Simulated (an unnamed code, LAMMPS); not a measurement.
# Site preference of a vacancy of O in amorphous SiO1.7 (154 atoms)

Aim: make a vacancy of O at several sites of amorphous SiO1.7 (154 atoms), relax each, and compare their energies.

Calculated with the unnamed code; Kohn-Sham DFT, PBEsol, PAW (set soft_1), plane waves.

## (1) Set-up

The cell holds 154 atoms: 57 Si and 97 O. Cell: a = 13.312 Å, b = 13.312 Å, c = 13.312 Å, α = 90.0°, β = 90.0°, γ = 90.0°. 154 atoms (57 Si, 97 O) placed at random at 2.22 g/cm³, melted at 5000 K for 10 ps at fixed volume with the Tersoff Si-O potential (Munetoh et al., Comput. Mater. Sci. 39, 334 (2007)). Quenched from 5000 K to 100 K at 1000 K/ps and fixed volume, held 5 ps.

Limits known from the start: The quench rate of 1000 K/ps is orders of magnitude faster than experiment, which tends to freeze in extra defects. The starting topology of bonds comes from the classical model, and needn't be the one that DFT or experiment would give. Only the Γ point is sampled, in a cell whose shortest periodic width is 13 Å.

## (2) Single point at the start

The forces at the start show how far the geometry lies from a minimum of this functional.

The input, input.yaml:

```yaml
crystal:
  lattice:
    - [13.3125, 0.0, 0.0]
    - [0.0, 13.3125, 0.0]
    - [0.0, 0.0, 13.3125]
  atoms:
    - { symbol: Si, position: [0.18002, 0.11536, 0.98195] }
    - { symbol: Si, position: [0.64316, 0.51329, 0.22375] }
    - { symbol: Si, position: [0.23604, 0.97373, 0.15854] }
    - { symbol: Si, position: [0.77592, 0.28407, 0.42218] }
    - { symbol: Si, position: [0.7311, 0.18478, 0.63527] }
    - { symbol: Si, position: [0.82707, 0.69039, 0.34987] }
    - { symbol: Si, position: [0.15126, 0.51567, 0.27682] }
    - { symbol: Si, position: [0.54229, 0.36221, 0.10402] }
    - { symbol: Si, position: [0.9094, 0.12229, 0.36587] }
    - { symbol: Si, position: [0.86286, 0.68196, 0.80823] }
    - { symbol: Si, position: [0.09034, 0.16896, 0.19256] }
    - { symbol: Si, position: [0.79446, 0.03018, 0.26833] }
    - { symbol: Si, position: [0.38206, 0.3392, 0.55627] }
    - { symbol: Si, position: [0.48486, 0.58444, 0.06106] }
    - { symbol: Si, position: [0.7288, 0.26035, 0.80143] }
    - { symbol: Si, position: [0.09759, 0.75052, 0.82375] }
    - { symbol: Si, position: [0.56703, 0.83478, 0.55201] }
    - { symbol: Si, position: [0.29947, 0.27762, 0.85399] }
    - { symbol: Si, position: [0.57653, 0.09711, 0.33211] }
    - { symbol: Si, position: [0.47271, 0.91924, 0.22346] }
    - { symbol: Si, position: [0.13579, 0.43951, 0.81163] }
    - { symbol: Si, position: [0.3323, 0.55012, 0.66295] }
    - { symbol: Si, position: [0.96951, 0.33226, 0.32889] }
    - { symbol: Si, position: [0.28848, 0.66774, 0.15687] }
    - { symbol: Si, position: [0.19372, 0.85743, 0.44591] }
    - { symbol: Si, position: [0.7737, 0.02578, 0.87407] }
    - { symbol: Si, position: [0.82736, 0.36004, 0.90954] }
    - { symbol: Si, position: [0.90017, 0.88761, 0.10463] }
    - { symbol: Si, position: [0.99649, 0.6038, 0.13056] }
    - { symbol: Si, position: [0.34968, 0.77334, 0.60816] }
    - { symbol: Si, position: [0.33039, 0.00429, 0.67254] }
    - { symbol: Si, position: [0.94038, 0.43156, 0.70525] }
    [... 116 atom lines left out ...]
    - { symbol: O, position: [0.54482, 0.95968, 0.12602] }
    - { symbol: O, position: [0.65578, 0.77732, 0.91178] }
    - { symbol: O, position: [0.88216, 0.56951, 0.1127] }
    - { symbol: O, position: [0.24843, 0.79834, 0.54103] }
    - { symbol: O, position: [0.36356, 0.54343, 0.78348] }
    - { symbol: O, position: [0.65251, 0.83125, 0.64062] }
kpoints:
  mp_grid: { grid: [1, 1, 1] }
hamiltonian:
  xc: pbesol
  pseudopotentials: { kind: paw, paw: { folder: soft_1 }, xc_functional: pbe }
scf:
  occupations: { method: fermi_dirac, width: 0.025 }
output:
  forces: true
```

Started as:

```console
$ dft run input.yaml --threads 8 --pin off --max-ram 15872MiB --backend cpu --events-out ev --progress --plain --runs-dir out
```

Numbers of over 12 decimals in the logs are rounded to 6 here.

Output:

```text
[...]
Pseudopotentials: kind: paw
Pseudopotential: Si, paw, valence charge 4, recommended cutoff 420 eV (normal), soft_1/Si.paw
Pseudopotential: O, paw, valence charge 6, recommended cutoff 420 eV (normal), soft_1/O.paw
[... 3 lines on functional and potentials left out ...]
Crystal: 154 atoms, lattice volume = 2359.277 Å³
Basis set: ecut = 420 eV, 46297 PW (Γ), exchange–correlation on 180×180×180 points (8 copies of the dense FFT grid, shifted against one another)
Bands: 559, of which v1, the nominal top of the filled ones, is band 405 counted from 1 (404 counted from 0)
Symmetry: 1 space group operations
Space group: P1 (ITA 1), of the structure as read, at distance tolerance 1.3e-4 Å
k-points: 1
[... 7 lines on functional and potentials left out ...]
Initial density: superposition of atomic densities (chi_scale 0.1, normalization cell, long waves kept (reshape's long-wave potential 0.44 eV rms))
Initial wavefunctions: pseudopotential atomic-orbital guess
[...]
SCF iter   1: F=—  HF=-89967.279126 eV  |F-HF|=—  |Δ(HF+E_count)|=         —  Δρ=1.01e-1  dr2=2.63e2  ethr=3.10e-3  ⟨swp⟩=6.0  Hψ=2532  notcnv=0  defer=100
preconditioner: auto → LDOS  [insulator: Δε(μ)=0.093 eV  Ē_g=12.148 eV  σ=0.025 eV  W_gap=0.73  n_scr=460 (ndim 8)  ℏωp=19.0 eV  f_vac=0.135  D(μ)=18.99/eV (n_scr^D=80)  ε∞_Penn≈3.4  β→1.0]
SCF iter   2: F=—  HF=-90014.457860 eV  |F-HF|=—  |Δ(HF+E_count)|=    4.72e1  Δρ=1.54e-1  dr2=5.74e2  ethr=3.10e-3  ⟨swp⟩=6.0  Hψ=1801  notcnv=0  defer=140
SCF iter   3: F=—  HF=-89902.431902 eV  |F-HF|=—  |Δ(HF+E_count)|=    1.12e2  Δρ=3.17e-2  dr2=1.74e1  ethr=3.10e-3  ⟨swp⟩=5.0  Hψ=1174  notcnv=0  defer=130
SCF iter   4: F=—  HF=-89899.514729 eV  |F-HF|=—  |Δ(HF+E_count)|=    2.92e0  Δρ=1.06e-2  dr2=4.54e0  ethr=2.15e-3  ⟨swp⟩=3.0  Hψ=913  notcnv=0  defer=45
automatic band count: iteration 4 solves 469 bands in place of 559: the levels show a gap, and the empty bands left out lie too high to hold charge; the band table lists the bands solved (type scf.n_extra_bands for more)
SCF iter   5: F=—  HF=-89898.893151 eV  |F-HF|=—  |Δ(HF+E_count)|=   6.22e-1  Δρ=4.75e-3  dr2=1.00e0  ethr=5.61e-4  ⟨swp⟩=5.0  Hψ=1451  notcnv=0  defer=135
automatic band count: iteration 5 solves 559 bands in place of 469: the levels no longer show a gap clear of their residuals, so the SCF keeps every band
SCF iter   6: F=—  HF=-89898.770632 eV  |F-HF|=—  |Δ(HF+E_count)|=   1.23e-1  Δρ=2.99e-3  dr2=4.44e-1  ethr=1.24e-4  ⟨swp⟩=2.0  Hψ=684  notcnv=0  defer=135
SCF iter   7: F=—  HF=-89898.721238 eV  |F-HF|=—  |Δ(HF+E_count)|=   4.94e-2  Δρ=1.91e-3  dr2=1.33e-1  ethr=5.49e-5  ⟨swp⟩=4.0  Hψ=777  notcnv=0  defer=135
[...]
SCF iter  18: F=—  HF=-89898.698533 eV  |F-HF|=—  |Δ(HF+E_count)|=   3.79e-8  Δρ=2.68e-6  dr2=2.48e-7  ethr=7.70e-11  ⟨swp⟩=2.0  Hψ=773  notcnv=0  defer=135
SCF iter  19: F=-89898.698533 eV  HF=-89898.698533 eV  |F-HF|=5.34e-8  |Δ(HF+E_count)|=   3.03e-8  Δρ=1.43e-6  dr2=8.58e-8  ethr=1.23e-11  ⟨swp⟩=5.0  Hψ=1708  notcnv=0
SCF 1 converged in 19 iterations: F = -89898.698533 eV  dr2 = 8.58e-8
[...]
SCF converged after 19 iterations
Free energy (F): -89898.698533 eV
Harris-Foulkes:  -89898.698533 eV  (|F-HF|=5.34e-8)
Internal energy: -89898.629374 eV  (E = F + TS)
E sigma→0 (E₀):  -89898.663953 eV
Entropy (-TS):   -0.069158 eV (-0.449 meV/atom)
Fermi energy:    5.389115 eV
--- Per-component energies (eV) ---
[...]
Σ components = -89898.698533   (vs F -89898.698533, Δ=0.00e0)
--- Forces (eV/Å), atoms counted from 1 ---
  atom   1  Si    -0.49415562    -0.53448412     2.40480501
  atom   2  Si     1.55286014     0.05139779     1.19473961
  atom   3  Si    -1.11717493     1.54051976    -1.67284503
  atom   4  Si    -3.29768795     3.78059100     1.37081381
[...]
atom 154  O     -0.13566458    -0.39472337     0.09575894
  max |Σ_I F_I| component: 1.58e-4 eV/Å
```

It took 30 s on 8 threads of Arm Neoverse V2, shared host; peak memory 3.3 GiB; 3.9 min of CPU time.

Reading the cycles: dr2 is the Hartree energy of the density residual (eV), the measure of convergence; HF is the Harris–Foulkes estimate of the energy, which meets the free energy F at convergence.

The r.m.s. force at the start is 1.4 eV/Å.

## (3) Relaxation

With the cell held, the atoms are moved downhill towards a nearby minimum.

The input, input.yaml:

```yaml
crystal:
  lattice:
    - [13.3125, 0.0, 0.0]
    - [0.0, 13.3125, 0.0]
    - [0.0, 0.0, 13.3125]
  atoms:
    [... the 154 atom lines of step 2 ...]
kpoints:
  mp_grid: { grid: [1, 1, 1] }
hamiltonian:
  xc: pbesol
  pseudopotentials: { kind: paw, paw: { folder: soft_1 }, xc_functional: pbe }
scf:
  occupations: { method: fermi_dirac, width: 0.025 }
output:
  forces: true
relax:
  f_tol: 0.05
  max_steps: 120
```

Output:

```text
[...]
Crystal: 154 atoms, lattice volume = 2359.277 Å³
Basis set: ecut = 420 eV, 46297 PW (Γ), exchange–correlation on 180×180×180 points (8 copies of the dense FFT grid, shifted against one another)
Bands: 559, of which v1, the nominal top of the filled ones, is band 405 counted from 1 (404 counted from 0)
Symmetry: 1 space group operations
[...]
k-points: 1
[...]
SCF iter   1: F=—  HF=-89967.279126 eV  |F-HF|=—  |Δ(HF+E_count)|=         —  Δρ=1.01e-1  dr2=2.63e2  ethr=3.10e-3  ⟨swp⟩=6.0  Hψ=2532  notcnv=0  defer=100
[...]
SCF iter  14: F=-89898.698515 eV  HF=-89898.698537 eV  |F-HF|=2.16e-5  |Δ(HF+E_count)|=   6.42e-6  Δρ=2.69e-5  dr2=3.07e-5  ethr=7.72e-9  ⟨swp⟩=4.0  Hψ=1588  notcnv=0
SCF 1 converged in 14 iterations: F = -89898.698515 eV  dr2 = 3.07e-5
[...]
relax step   1: F+E_penalty+E_count = -89898.69851499 eV  Δ(F+E_penalty+E_count) = +0.000e0 eV  max|allowed force component| = 5.243e0 eV/Å  Δτ_max = 0.0000 Å  (14 SCF iters, dr2 threshold 6.25e-5 eV, accepted)
[...]
relax step   2: F+E_penalty+E_count = -89910.20184688 eV  Δ(F+E_penalty+E_count) = -1.150e1 eV  max|allowed force component| = 4.325e0 eV/Å  Δτ_max = 0.1949 Å  (9 SCF iters, dr2 threshold 1.00e-4 eV, accepted)
[...]
relax step   3: F+E_penalty+E_count = -89919.02491645 eV  Δ(F+E_penalty+E_count) = -8.823e0 eV  max|allowed force component| = 2.890e0 eV/Å  Δτ_max = 0.1948 Å  (9 SCF iters, dr2 threshold 1.00e-4 eV, accepted)
relax step   4: F+E_penalty+E_count = -89923.94195786 eV  Δ(F+E_penalty+E_count) = -4.917e0 eV  max|allowed force component| = 1.279e0 eV/Å  Δτ_max = 0.1949 Å  (9 SCF iters, dr2 threshold 1.00e-4 eV, accepted)
relax step   5: F+E_penalty+E_count = -89926.96625110 eV  Δ(F+E_penalty+E_count) = -3.024e0 eV  max|allowed force component| = 8.812e-1 eV/Å  Δτ_max = 0.1950 Å  (12 SCF iters, dr2 threshold 1.00e-4 eV, accepted)
relax step   6: F+E_penalty+E_count = -89928.61412886 eV  Δ(F+E_penalty+E_count) = -1.648e0 eV  max|allowed force component| = 7.207e-1 eV/Å  Δτ_max = 0.1948 Å  (13 SCF iters, dr2 threshold 1.00e-4 eV, accepted)
relax step   7: F+E_penalty+E_count = -89930.17874573 eV  Δ(F+E_penalty+E_count) = -1.565e0 eV  max|allowed force component| = 8.112e-1 eV/Å  Δτ_max = 0.1995 Å  (9 SCF iters, dr2 threshold 1.00e-4 eV, accepted)
relax step   8: F+E_penalty+E_count = -89931.77217813 eV  Δ(F+E_penalty+E_count) = -1.593e0 eV  max|allowed force component| = 7.963e-1 eV/Å  Δτ_max = 0.1955 Å  (12 SCF iters, dr2 threshold 1.00e-4 eV, accepted)
relax step   9: F+E_penalty+E_count = -89933.55755501 eV  Δ(F+E_penalty+E_count) = -1.785e0 eV  max|allowed force component| = 1.096e0 eV/Å  Δτ_max = 0.1976 Å  (12 SCF iters, dr2 threshold 1.00e-4 eV, accepted)
relax step  10: F+E_penalty+E_count = -89935.44456201 eV  Δ(F+E_penalty+E_count) = -1.887e0 eV  max|allowed force component| = 1.221e0 eV/Å  Δτ_max = 0.1951 Å  (15 SCF iters, dr2 threshold 1.00e-4 eV, accepted)
relax step  11: F+E_penalty+E_count = -89937.14061728 eV  Δ(F+E_penalty+E_count) = -1.696e0 eV  max|allowed force component| = 9.603e-1 eV/Å  Δτ_max = 0.1956 Å  (11 SCF iters, dr2 threshold 1.00e-4 eV, accepted)
relax step  12: F+E_penalty+E_count = -89938.20444640 eV  Δ(F+E_penalty+E_count) = -1.064e0 eV  max|allowed force component| = 1.077e0 eV/Å  Δτ_max = 0.1942 Å  (11 SCF iters, dr2 threshold 1.00e-4 eV, accepted)
relax step  13: F+E_penalty+E_count = -89939.10493240 eV  Δ(F+E_penalty+E_count) = -9.005e-1 eV  max|allowed force component| = 7.028e-1 eV/Å  Δτ_max = 0.1988 Å  (10 SCF iters, dr2 threshold 1.00e-4 eV, accepted)
relax step  14: F+E_penalty+E_count = -89939.77158338 eV  Δ(F+E_penalty+E_count) = -6.667e-1 eV  max|allowed force component| = 5.635e-1 eV/Å  Δτ_max = 0.1935 Å  (10 SCF iters, dr2 threshold 1.00e-4 eV, accepted)
relax step  15: F+E_penalty+E_count = -89940.42667705 eV  Δ(F+E_penalty+E_count) = -6.551e-1 eV  max|allowed force component| = 7.730e-1 eV/Å  Δτ_max = 0.1954 Å  (7 SCF iters, dr2 threshold 1.00e-4 eV, accepted)
relax step  16: F+E_penalty+E_count = -89941.11061440 eV  Δ(F+E_penalty+E_count) = -6.839e-1 eV  max|allowed force component| = 5.653e-1 eV/Å  Δτ_max = 0.1959 Å  (6 SCF iters, dr2 threshold 1.00e-4 eV, accepted)
relax step  17: F+E_penalty+E_count = -89941.81504719 eV  Δ(F+E_penalty+E_count) = -7.044e-1 eV  max|allowed force component| = 4.607e-1 eV/Å  Δτ_max = 0.1956 Å  (6 SCF iters, dr2 threshold 1.00e-4 eV, accepted)
relax step  18: F+E_penalty+E_count = -89942.38075738 eV  Δ(F+E_penalty+E_count) = -5.657e-1 eV  max|allowed force component| = 5.205e-1 eV/Å  Δτ_max = 0.1954 Å  (6 SCF iters, dr2 threshold 1.00e-4 eV, accepted)
relax step  19: F+E_penalty+E_count = -89942.93702000 eV  Δ(F+E_penalty+E_count) = -5.563e-1 eV  max|allowed force component| = 6.247e-1 eV/Å  Δτ_max = 0.1955 Å  (6 SCF iters, dr2 threshold 1.00e-4 eV, accepted)
relax step  20: F+E_penalty+E_count = -89943.55759583 eV  Δ(F+E_penalty+E_count) = -6.206e-1 eV  max|allowed force component| = 7.532e-1 eV/Å  Δτ_max = 0.1957 Å  (7 SCF iters, dr2 threshold 1.00e-4 eV, accepted)
relax step  21: F+E_penalty+E_count = -89944.06568934 eV  Δ(F+E_penalty+E_count) = -5.081e-1 eV  max|allowed force component| = 6.491e-1 eV/Å  Δτ_max = 0.1949 Å  (7 SCF iters, dr2 threshold 1.00e-4 eV, accepted)
relax step  22: F+E_penalty+E_count = -89944.56932927 eV  Δ(F+E_penalty+E_count) = -5.036e-1 eV  max|allowed force component| = 5.154e-1 eV/Å  Δτ_max = 0.2000 Å  (7 SCF iters, dr2 threshold 1.00e-4 eV, accepted)
relax step  23: F+E_penalty+E_count = -89945.00573900 eV  Δ(F+E_penalty+E_count) = -4.364e-1 eV  max|allowed force component| = 5.740e-1 eV/Å  Δτ_max = 0.1956 Å  (8 SCF iters, dr2 threshold 1.00e-4 eV, accepted)
relax step  24: F+E_penalty+E_count = -89945.27111572 eV  Δ(F+E_penalty+E_count) = -2.654e-1 eV  max|allowed force component| = 1.033e0 eV/Å  Δτ_max = 0.2000 Å  (6 SCF iters, dr2 threshold 1.00e-4 eV, accepted)
[...]
relax step  30: F+E_penalty+E_count = -89947.03825488 eV  Δ(F+E_penalty+E_count) = -1.512e-1 eV  max|allowed force component| = 2.208e0 eV/Å  Δτ_max = 0.1973 Å  (6 SCF iters, dr2 threshold 1.00e-4 eV, accepted)
relax step  31: F+E_penalty+E_count = -89947.53576025 eV  Δ(F+E_penalty+E_count) = -4.975e-1 eV  max|allowed force component| = 9.677e-1 eV/Å  Δτ_max = 0.2000 Å  (6 SCF iters, dr2 threshold 1.00e-4 eV, accepted)
relax step  32: F+E_penalty+E_count = -89947.63491320 eV  Δ(F+E_penalty+E_count) = -9.915e-2 eV  max|allowed force component| = 4.991e-1 eV/Å  Δτ_max = 0.0706 Å  (6 SCF iters, dr2 threshold 1.00e-4 eV, accepted)
relax step  33: F+E_penalty+E_count = -89947.69935568 eV  Δ(F+E_penalty+E_count) = -6.444e-2 eV  max|allowed force component| = 1.926e-1 eV/Å  Δτ_max = 0.0285 Å  (5 SCF iters, dr2 threshold 4.78e-5 eV, accepted)
relax step  34: F+E_penalty+E_count = -89947.66937690 eV  Δ(F+E_penalty+E_count) = +2.998e-2 eV  max|allowed force component| = 6.544e-1 eV/Å  Δτ_max = 0.2000 Å  (8 SCF iters, dr2 threshold 5.52e-6 eV, rejected (line search))
relax step  35: F+E_penalty+E_count = -89947.74694781 eV  Δ(F+E_penalty+E_count) = -4.759e-2 eV  max|allowed force component| = 1.427e-1 eV/Å  Δτ_max = 0.0976 Å  (9 SCF iters, accepted)
relax step  36: F+E_penalty+E_count = -89947.76147177 eV  Δ(F+E_penalty+E_count) = -1.452e-2 eV  max|allowed force component| = 2.016e-1 eV/Å  Δτ_max = 0.0975 Å  (7 SCF iters, dr2 threshold 3.03e-6 eV, accepted)
relax step  37: F+E_penalty+E_count = -89947.77466547 eV  Δ(F+E_penalty+E_count) = -1.319e-2 eV  max|allowed force component| = 1.445e-1 eV/Å  Δτ_max = 0.0617 Å  (6 SCF iters, dr2 threshold 2.23e-5 eV, accepted)
relax step  38: F+E_penalty+E_count = -89947.78789498 eV  Δ(F+E_penalty+E_count) = -1.323e-2 eV  max|allowed force component| = 7.104e-2 eV/Å  Δτ_max = 0.0515 Å  (6 SCF iters, dr2 threshold 1.07e-5 eV, accepted)
relax step  39: F+E_penalty+E_count = -89947.79697155 eV  Δ(F+E_penalty+E_count) = -9.077e-3 eV  max|allowed force component| = 7.708e-2 eV/Å  Δτ_max = 0.0517 Å  (9 SCF iters, accepted)
relax step  40: F+E_penalty+E_count = -89947.80196004 eV  Δ(F+E_penalty+E_count) = -4.988e-3 eV  max|allowed force component| = 7.127e-2 eV/Å  Δτ_max = 0.0372 Å  (8 SCF iters, accepted)
relax step  41: F+E_penalty+E_count = -89947.80565766 eV  Δ(F+E_penalty+E_count) = -3.698e-3 eV  max|allowed force component| = 4.553e-2 eV/Å  Δτ_max = 0.0249 Å  (6 SCF iters, dr2 threshold 4.34e-6 eV, accepted)
[...]
relax step  42: F+E_penalty+E_count = -89947.80565834 eV  Δ(F+E_penalty+E_count) = -6.852e-7 eV  max|allowed force component| = 4.553e-2 eV/Å  Δτ_max = 0.0000 Å  (4 SCF iters, accepted)
SCF converged after 4 iterations
Free energy (F): -89947.805658 eV
[...]
Internal energy: -89947.805658 eV  (E = F + TS)
E sigma→0 (E₀):  -89947.805658 eV
Fermi energy:    4.669336 eV
[...]
--- Forces (eV/Å), atoms counted from 1 ---
  atom   1  Si    -0.01323016    -0.00606702     0.00210127
  atom   2  Si     0.00423015     0.00910553    -0.00617469
  atom   3  Si    -0.00019374     0.00954826     0.00766742
  atom   4  Si     0.01237631    -0.00812375     0.00488617
  atom   5  Si     0.00115726     0.00140097    -0.01204457
  atom   6  Si     0.00436544    -0.00140188     0.00104843
  atom   7  Si    -0.00386654    -0.00142375    -0.00524873
  atom   8  Si    -0.01022952    -0.00439424    -0.00852241
  atom   9  Si    -0.00869325    -0.00487312     0.00630661
  atom  10  Si     0.00886028     0.00729591    -0.00449015
  atom  11  Si     0.00540995     0.01212856    -0.00637443
  atom  12  Si    -0.00370030     0.00533426    -0.00179664
  atom  13  Si    -0.01759902    -0.01369543     0.02143046
  atom  14  Si     0.00411985     0.00932579    -0.00653274
[...]
atom 153  O      0.00165407     0.00061934    -0.00781405
  atom 154  O      0.00457805    -0.00266241     0.00026954
  max |Σ_I F_I| component: 6.05e-5 eV/Å
--- Relaxed structure (42 steps of the walk, 41 accepted, 0 SCFs on fresh bases) ---
  F+E_penalty+E_count = -89947.80565834 eV   max|allowed force component| = 4.553e-2 eV/Å
  atoms:
    - { symbol: Si, position: [0.174083, 0.120155, 0.977956] }
    - { symbol: Si, position: [0.671826, 0.474190, 0.243408] }
    - { symbol: Si, position: [0.239300, 0.960995, 0.119288] }
    - { symbol: Si, position: [0.742031, 0.350048, 0.497429] }
[...]
- { symbol: O, position: [0.624945, 0.859343, 0.642098] }
```

The job ended after 10 min (8 threads; peak memory 3.3 GiB).

The relaxation converged after 42 steps, 49.1 eV below its start, with a largest force component of 0.046 eV/Å.

(Continued in part 2 of 3.)

[Logs are printed without paths, hosts, clocks, repeated set-up lines and the standing remarks that a program may print on its own settings, such as how far it seeks lower states.]

[Hosts, paths, dates, database ids (printed as entryN), source tags and the programs' standing remarks are cut or masked in the printed files.]
